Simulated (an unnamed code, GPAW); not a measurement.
**Sn2SO (model structure): what the settings do to the optical spectrum**

How far do the settings move the optical read-outs of Sn2SO (model structure)? The cell was made here by substitution or stacking, whether or not such a phase is known. The cell is first relaxed with the unnamed code.

Method: DFT, PBE, plane-wave PAW (GPAW data sets), scalar-relativistic, RPA, optical limit, in GPAW 26.7.0.

Most raw output is cut from this account.

### 1. The starting structure

The cell holds 4 atoms: 2 Sn, 1 S and 1 O. Cell: a = 4.022 Å, b = 3.700 Å, c = 29.230 Å, α = 90.0°, β = 90.0°, γ = 90.0°. The S of the upper face replaced by O in a single layer of SnS. Vacuum lies along c. The height across the vacuum is the one that the program set for its solve, not the one typed.

### 2. Relaxation

Spectra hang on bond lengths, so the cell is first brought to its minimum.

This step: DFT, PBE, plane-wave PAW, default files, scalar-relativistic, relaxation (unnamed code).

Contents of input.yaml:

```yaml
crystal:
  lattice:
    - [4.02227172, 0.0, 0.0]
    - [0.0, 3.70023012, 0.0]
    - [0.0, 0.0, 18.92544]
  atoms:
    - { symbol: Sn, position: [0.0, 0.0, 0.57172949] }
    - { symbol: Sn, position: [0.5, 0.5, 0.42827051] }
    - { symbol: S, position: [0.0991, 0.0, 0.44463758] }
    - { symbol: O, position: [0.5991, 0.5, 0.55536242] }
  periodic: [true, true, false]
kpoints:
  mp_grid: { grid: [6, 6, 1] }
scf:
  occupations: { method: fermi_dirac, width: 0.05 }
hamiltonian:
  xc: pbe
output:
  forces: true
  stress: true
relax:
  f_tol: 0.02
  max_steps: 50
  cell: {}
```

Run with:

```
> dft run input.yaml --threads 1 --pin off --max-ram 4096MiB --backend cpu --events-out ev --progress --plain --runs-dir out
```

Elapsed: 5.2 min, on 1 thread of Arm Neoverse V1, shared host; peak memory 0.58 GiB.

With the open boundary the program solves in a cell lengthened to 29.2 Å along the normal; volumes below are of that cell.

The steps of the relaxation:

```csv
step,energy less that of the first step (eV),largest force component (eV/Å),volume (Å³)
1,0.0000,1.7051,435.04
2,-0.6028,1.0240,437.77
3,-0.8311,0.3417,442.15
4,-0.9240,0.2816,458.89
5,-0.9332,0.2015,464.25
6,-0.9453,0.0751,470.78
7,-0.9488,0.0792,475.28
8,-0.9540,0.0363,481.86
9,-0.9558,0.0301,482.67
10,-0.9564,0.0152,481.42
11,-0.9567,0.0097,480.45
12*,-0.9838,0.0081,480.45
13,-0.9885,0.0196,487.88
14,-0.9897,0.0587,498.93
15,-0.9807,0.2006,503.85
16,-0.9898,0.0147,500.08
17*,-0.9971,0.0149,500.08
18,-0.9971,0.0080,502.61
19,-0.9967,0.0082,506.39
20*,-0.9983,0.0082,506.39
```

Relaxation steps marked * repeat the geometry before them on a plane-wave basis chosen anew for their cell, so energy and pressure can jump there. Relaxation step 15 was tried and not accepted.

The run keeps the 2 symmetry operations that it works with, so distortions that break them were not tested.

| cell as run | before | after | change |
| --- | --- | --- | --- |
| a (Å) | 4.022 | 4.759 | +18.3 % |
| b (Å) | 3.700 | 3.640 | -1.6 % |

The atoms that moved most (Å, along periodic axes as changes of fractional coordinates times the final cell, across vacuum about the mean position):

| atom | dx | dy | dz | length |
| --- | --- | --- | --- | --- |
| Sn1 | -0.565 | 0.000 | 0.077 | 0.570 |
| O4 | 0.311 | 0.000 | -0.311 | 0.440 |
| S3 | 0.175 | 0.000 | 0.180 | 0.251 |
| Sn2 | 0.079 | 0.000 | 0.054 | 0.095 |

The relaxed structure:

```xyz
4
Lattice="4.7588 0.0000 0.0000 0.0000 3.6404 0.0000 0.0000 0.0000 29.2300" Properties=species:S:1:pos:R:3
Sn   -0.5648    0.0000   10.8975
Sn    2.4579    1.8202    8.1590
S     0.6471    0.0000    8.5947
O     3.1618    1.8202   10.1996
```

The relaxation ends with a largest force component of 0.0082 eV/Å.

### 3. Ground state

First the ground state: is it a metal or has it a gap?

This step: DFT, PBE, plane-wave PAW (GPAW data sets), scalar-relativistic, ground state (GPAW 26.7.0).

The cell differs from the one that the last finished run ended in (c 29.230 → 18.925 Å).

Contents of gs.py:

```python
from ase import Atoms
from ase.dft.bandgap import bandgap
from gpaw import GPAW, PW, FermiDirac

atoms = Atoms(['Sn', 'Sn', 'S', 'O'],
              cell=[[4.75883142, 0.00000000, 0.00000000],
                    [0.00000000, 3.64044606, 0.00000000],
                    [0.00000000, 0.00000000, 18.92544000]],
              scaled_positions=[[0.88132196, 0.00000000, 0.57234998],
                                [0.51649877, 0.50000000, 0.42765002],
                                [0.13596949, 0.00000000, 0.45066931],
                                [0.66440977, 0.50000000, 0.53547356]],
              pbc=[True, True, False])
atoms.calc = GPAW(mode=PW(450), xc='PBE', kpts={'size': (5, 6, 1), 'gamma': True},
                  occupations=FermiDirac(0.05), maxiter=150, txt='gs.txt')
print('energy (eV)', atoms.get_potential_energy())
print('Fermi level (eV)', atoms.calc.get_fermi_level())
print('valence electrons', atoms.calc.get_number_of_electrons())
print('gap (eV)', bandgap(atoms.calc, output=None)[0])
print('direct gap (eV)', bandgap(atoms.calc, direct=True, output=None)[0])
atoms.calc.write('gs.gpw')
```

Run with:

```
> OMP_NUM_THREADS=1 python gs.py
```

Read-outs, printed or worked out from the files:

| Property | Result |
| --- | --- |
| energy | -19.37 eV |
| Fermi energy | -1.575 eV |
| gap on the k-mesh | 1.791 eV |
| direct gap on the mesh | 1.915 eV |
| electrons | 40 |

There is a gap, 1.79 eV on this mesh (points off the mesh can give less), so no carriers' term is needed.

### 4. Bands for the response

At the fixed density, many empty bands are solved on the mesh of the response, since the spectrum sums over them.

This step: DFT, PBE, plane-wave PAW (GPAW data sets), scalar-relativistic, bands at fixed density (GPAW 26.7.0).

Contents of nscf.py:

```python
from ase.dft.bandgap import bandgap
from gpaw import GPAW, FermiDirac

calc = GPAW('gs.gpw').fixed_density(kpts={'size': (12, 15, 1), 'gamma': True}, nbands=46, convergence={'bands': 40},
                                    occupations=FermiDirac(0.001), txt='nscf.txt')
print('gap (eV)', bandgap(calc, output=None)[0])
print('direct gap (eV)', bandgap(calc, direct=True, output=None)[0])
calc.write('full.gpw', mode='all')
```

Run with:

```
> OMP_NUM_THREADS=1 python nscf.py
```

Read-outs, printed or worked out from the files:

| Property | Result |
| --- | --- |
| gap on the k-mesh | 1.804 eV |
| direct gap on the mesh | 1.932 eV |

### 5. Dielectric function, RPA

Transitions between filled and empty bands, summed over the zone, give the optical response, so mesh, band count and broadening shape it.

The induced potential is part of this response.

This step: DFT, PBE, plane-wave PAW (GPAW data sets), scalar-relativistic, RPA, optical limit (GPAW 26.7.0).

Contents of df.py:

```python
from gpaw.response.df import DielectricFunction

df = DielectricFunction('full.gpw', frequencies={'type': 'nonlinear', 'domega0': 0.03, 'omega2': 8},
                        ecut=50,
                        eta=0.15,
                        nbands=40,
                        truncation='2D',
                        txt='df.txt')
for direction in ['x', 'y', 'z']:
    df.get_polarizability(xc='RPA', direction=direction, filename=f'df_{direction}.csv')
```

Run with:

```
> OMP_NUM_THREADS=1 python df.py
```

Read-outs, printed or worked out from the files:

```
static polarisability along x : 2.527 Å
strongest absorbance peak     : 5.274 eV
peak absorbance               : 10.10 %
```

Values under the direct gap are tails of Lorentzian lines. Table of absorbance of the free sheet by photon energy; read off at these points:

| photon energy (eV) | E ∥ x (%) | E ∥ y (%) |
| --- | --- | --- |
| 0.00 | 0 | 0 |
| 0.20 | 0.00132 | 0.00153 |
| 0.40 | 0.00540 | 0.00627 |
| 0.60 | 0.0127 | 0.0149 |
| 0.80 | 0.0241 | 0.0285 |
| 1.00 | 0.0414 | 0.0497 |
| 1.20 | 0.0676 | 0.0836 |
| 1.40 | 0.109 | 0.143 |
| 1.60 | 0.183 | 0.266 |
| 1.80 | 0.341 | 0.629 |
| 2.00 | 0.824 | 1.49 |
| 2.20 | 1.83 | 2.07 |
| 2.40 | 2.30 | 2.10 |
| 2.60 | 2.96 | 2.73 |
| 2.80 | 3.77 | 3.51 |
| 3.00 | 4.62 | 4.84 |
| 3.20 | 4.94 | 6.44 |
| 3.40 | 6.73 | 6.50 |
| 3.60 | 8.13 | 6.65 |
| 3.76 | 8.67 | 7.82 |
| 3.80 | 8.67 | 7.99 |
| 4.00 | 7.71 | 7.66 |
| 4.20 | 8.24 | 9.27 |
| 4.33 | 9.35 | 9.31 |
| 4.40 | 9.22 | 9.11 |
| 4.60 | 8.61 | 8.36 |
| 4.80 | 8.43 | 8.81 |
| 5.00 | 8.56 | 10.7 |
| 5.20 | 9.85 | 11.3 |
| 5.27 | 10.1 | 11.7 |
| 5.40 | 9.49 | 13.2 |
| 5.52 | 8.58 | 14.1 |
| 5.60 | 8.06 | 13.9 |
| 5.80 | 6.70 | 11.7 |
| 6.00 | 6.43 | 10.9 |
| 6.20 | 6.87 | 10.1 |
| 6.40 | 6.61 | 8.72 |
| 6.60 | 6.31 | 8.78 |
| 6.80 | 6.41 | 8.51 |
| 7.00 | 6.74 | 7.39 |

The absorbance of the free sheet (E ∥ x) has its highest peak at 5.27 eV. 

### 6. Fewer bands

Transitions reach only as high as the empty bands summed, and the bands left out also lower the static response.

Changes to df.py since step 5:

```diff
@@ -5,6 +5,6 @@
                         eta=0.15,
-                        nbands=40,
+                        nbands=26,
                         truncation='2D',
                         txt='df.txt')
-for direction in ['x', 'y', 'z']:
+for direction in ['x']:
     df.get_polarizability(xc='RPA', direction=direction, filename=f'df_{direction}.csv')
```

Run with:

```
> OMP_NUM_THREADS=1 python df.py
```

Read-outs, printed or worked out from the files:

* static polarisability along x: 2.341 Å

The runs together. Table of absorbance of the free sheet by photon energy; read off at these points:

```
photon energy (eV)  base run (%)  fewer bands (%)
              0.00             0                0
              0.20       0.00132          0.00130
              0.40       0.00540          0.00531
              0.60        0.0127           0.0125
              0.80        0.0241           0.0238
              1.00        0.0414           0.0407
              1.20        0.0676           0.0666
              1.40         0.109            0.108
              1.60         0.183            0.181
              1.80         0.341            0.337
              2.00         0.824            0.814
              2.20          1.83             1.81
              2.40          2.30             2.28
              2.60          2.96             2.93
              2.80          3.77             3.73
              3.00          4.62             4.59
              3.20          4.94             4.91
              3.40          6.73             6.66
              3.60          8.13             8.00
              3.76          8.67             8.56
              3.80          8.67             8.58
              4.00          7.71             7.66
              4.20          8.24             8.11
              4.33          9.35             9.28
              4.40          9.22             9.18
              4.60          8.61             8.51
              4.80          8.43             8.36
              5.00          8.56             8.51
              5.20          9.85                -
              5.27          10.1                -
              5.40          9.49                -
              5.60          8.06                -
              5.80          6.70                -
              6.00          6.43                -
              6.20          6.87                -
              6.40          6.61                -
              6.60          6.31                -
              6.80          6.41                -
              7.00          6.74                -
```

The static polarisability goes from 2.53 to 2.34 Å.

### 7. Tetrahedron sum

Another way to do the sum over the zone.

Changes to df.py since step 6:

```diff
@@ -5,4 +5,5 @@
                         eta=0.15,
-                        nbands=26,
+                        nbands=40,
                         truncation='2D',
+                        integrationmode='tetrahedron integration',
                         txt='df.txt')
```

Run with:

```
> OMP_NUM_THREADS=1 python df.py
```

The run ended with an error.

The program's message: “ValueError: The ground state k-point grid does not include all vertices of the IBZ. Please use optimal_monkhorst_pack_grid(..., contains_ibz_vertices=True) from gpaw.bztools to generate your k-point g …”

### 8. A changed input

In this try the input is made faulty on purpose, to show what that does.

Contents of df.py:

```python
from gpaw.response.df import DielectricFunction

df = DielectricFunction('full.gpw', frequencies={'type': 'nonlinear', 'domega0': 0.03, 'omega2': 8},
                        ecut=50,
                        eta=0.15,
                        nbands=40,
                        txt='df.txt')
for direction in ['z']:
    df.get_dielectric_function(xc='RPA', direction=direction, filename=f'df_{direction}.csv')
```

Run with:

```
> OMP_NUM_THREADS=1 python df.py
```

The run finished. A setting was moved off its sound value on purpose, so it serves as a test and not as the result.

The fault put into the input: no Coulomb truncation for a sheet.

The base run's input doesn't have this fault.

### 9. Broadening, 0.02 eV

Only the lines' width or shape changes, not the transitions.

Contents of df.py:

```python
from gpaw.response.df import DielectricFunction

df = DielectricFunction('full.gpw', frequencies={'type': 'nonlinear', 'domega0': 0.03, 'omega2': 8},
                        ecut=50,
                        eta=0.02,
                        nbands=40,
                        truncation='2D',
                        txt='df.txt')
for direction in ['x']:
    df.get_polarizability(xc='RPA', direction=direction, filename=f'df_{direction}.csv')
```

Run with:

```
> OMP_NUM_THREADS=1 python df.py
```

Numbers from this step:

| Quantity | Value |
| --- | --- |
| static polarisability along x | 2.530 Å |

The sum runs over mesh points 0.12 Å⁻¹ apart with no interpolation, so peaks are partly noise of the mesh and static values carry its error.

The absorbance of the free sheet has structure finer than the step of the table below, so its rows give means over 0.2 eV, whole bins alone (the curve runs from 0 to 7.04 eV). Peaks (eV: height): base run 5.27: 10.1; broadening, 0.02 eV 3.68: 12.0, 3.85: 11.9, 4.33: 14.5, 4.84: 9.89, 5.27: 13.1, 6.23: 8.33, 6.49: 7.65.

The runs together. Table of absorbance of the free sheet by photon energy; means over each step:

```
photon energy (eV)  base run (%)  broadening, 0.02 eV (%)
               0.2       0.00144                   1.9e-4
               0.4       0.00555                   7.4e-4
               0.6        0.0129                  0.00173
               0.8        0.0244                  0.00327
               1.0        0.0418                  0.00562
               1.2        0.0682                  0.00921
               1.4         0.111                   0.0150
               1.6         0.186                   0.0257
               1.8         0.355                   0.0533
               2.0         0.858                    0.426
               2.2          1.78                     2.35
               2.4          2.33                     2.17
               2.6          2.97                     2.94
               2.8          3.79                     3.94
               3.0          4.56                     5.18
               3.2          5.00                     4.00
               3.4          6.68                     7.64
               3.6          8.11                     9.35
               3.8          8.58                     10.1
               4.0          7.78                     6.90
               4.2          8.30                     8.09
               4.4          9.15                     10.6
               4.6          8.63                     8.76
               4.8          8.42                     8.52
               5.0          8.64                     8.01
               5.2          9.76                     11.4
               5.4          9.45                     10.5
               5.6          8.05                     8.20
               5.8          6.77                     5.77
               6.0          6.47                     5.80
               6.2          6.81                     7.40
               6.4          6.63                     6.52
               6.6          6.34                     5.97
               6.8          6.42                     6.24
```

The static polarisability stays at 2.53 Å.

### 10. Local-field cutoff, 130 eV

The size of the dielectric matrix is changed.

Contents of df.py:

```python
from gpaw.response.df import DielectricFunction

df = DielectricFunction('full.gpw', frequencies={'type': 'nonlinear', 'domega0': 0.03, 'omega2': 8},
                        ecut=130,
                        eta=0.15,
                        nbands=40,
                        truncation='2D',
                        txt='df.txt')
for direction in ['z']:
    df.get_polarizability(xc='RPA', direction=direction, filename=f'df_{direction}.csv')
```

Run with:

```
> OMP_NUM_THREADS=1 python df.py
```

The run ended with an error.

### 11. Result

Missteps, static runs and runs along another axis are left out of this table.

Results by setting:

| no. | run | static polarisability along x (Å) |
| --- | --- | --- |
| 1 | dielectric function, RPA | 2.527 |
| 2 | fewer bands | 2.341 |
| 3 | broadening, 0.02 eV (k not converged) | 2.530 |

### 12. Summary of results

```json
{
  "static polarisability along x": "2.53 Å",
  "strongest absorbance peak": "5.27 eV",
  "peak absorbance": "10.1 %"
}
```

In words: The static polarisability, missteps apart, moves most in “fewer bands” (-7 %). It changes by under 1 % in “broadening, 0.02 eV”. In the base run the highest peak of the absorbance is 10.1 % of normally incident light, at 5.27 eV (E ∥ x, up to 7 eV). Across the runs of step 11 the static polarisability along x runs from 2.34 Å (fewer bands) to 2.53 Å (broadening, 0.02 eV (k not converged)). Excitons and phonon-assisted transitions are missing; PBE gaps are as a rule too small, which pulls the onset down and the polarisability up. Spin-orbit coupling is left out although heavy atoms are present. The sum runs over mesh points, so small or evenly spaced maxima can still be ripples of the mesh. The curves end at 7 eV, about where the summed bands run out. GPAW gives the polarisability directly, with the Coulomb interaction cut off across the sheet. In this version of GPAW the matrix elements of the optical limit are incomplete, which can lower ε − 1 by up to a tenth where first-row anions or d states rule, and shift it by more in d metals. Besides steps told in other documents, this task had 2 steps that the program refused or didn't finish and 2 runs with a known fault of program or setting; those not told in a step above aren't shown.

[Machine, clock and banner lines and Python warnings are left out of the logs.]

[Logs are printed without paths, hosts, clocks, repeated set-up lines and the standing remarks that a program may print on its own settings, such as how far it seeks lower states.]

[Hosts, paths, dates, database ids (printed as entryN), source tags and the programs' standing remarks are cut or masked in the printed files.]
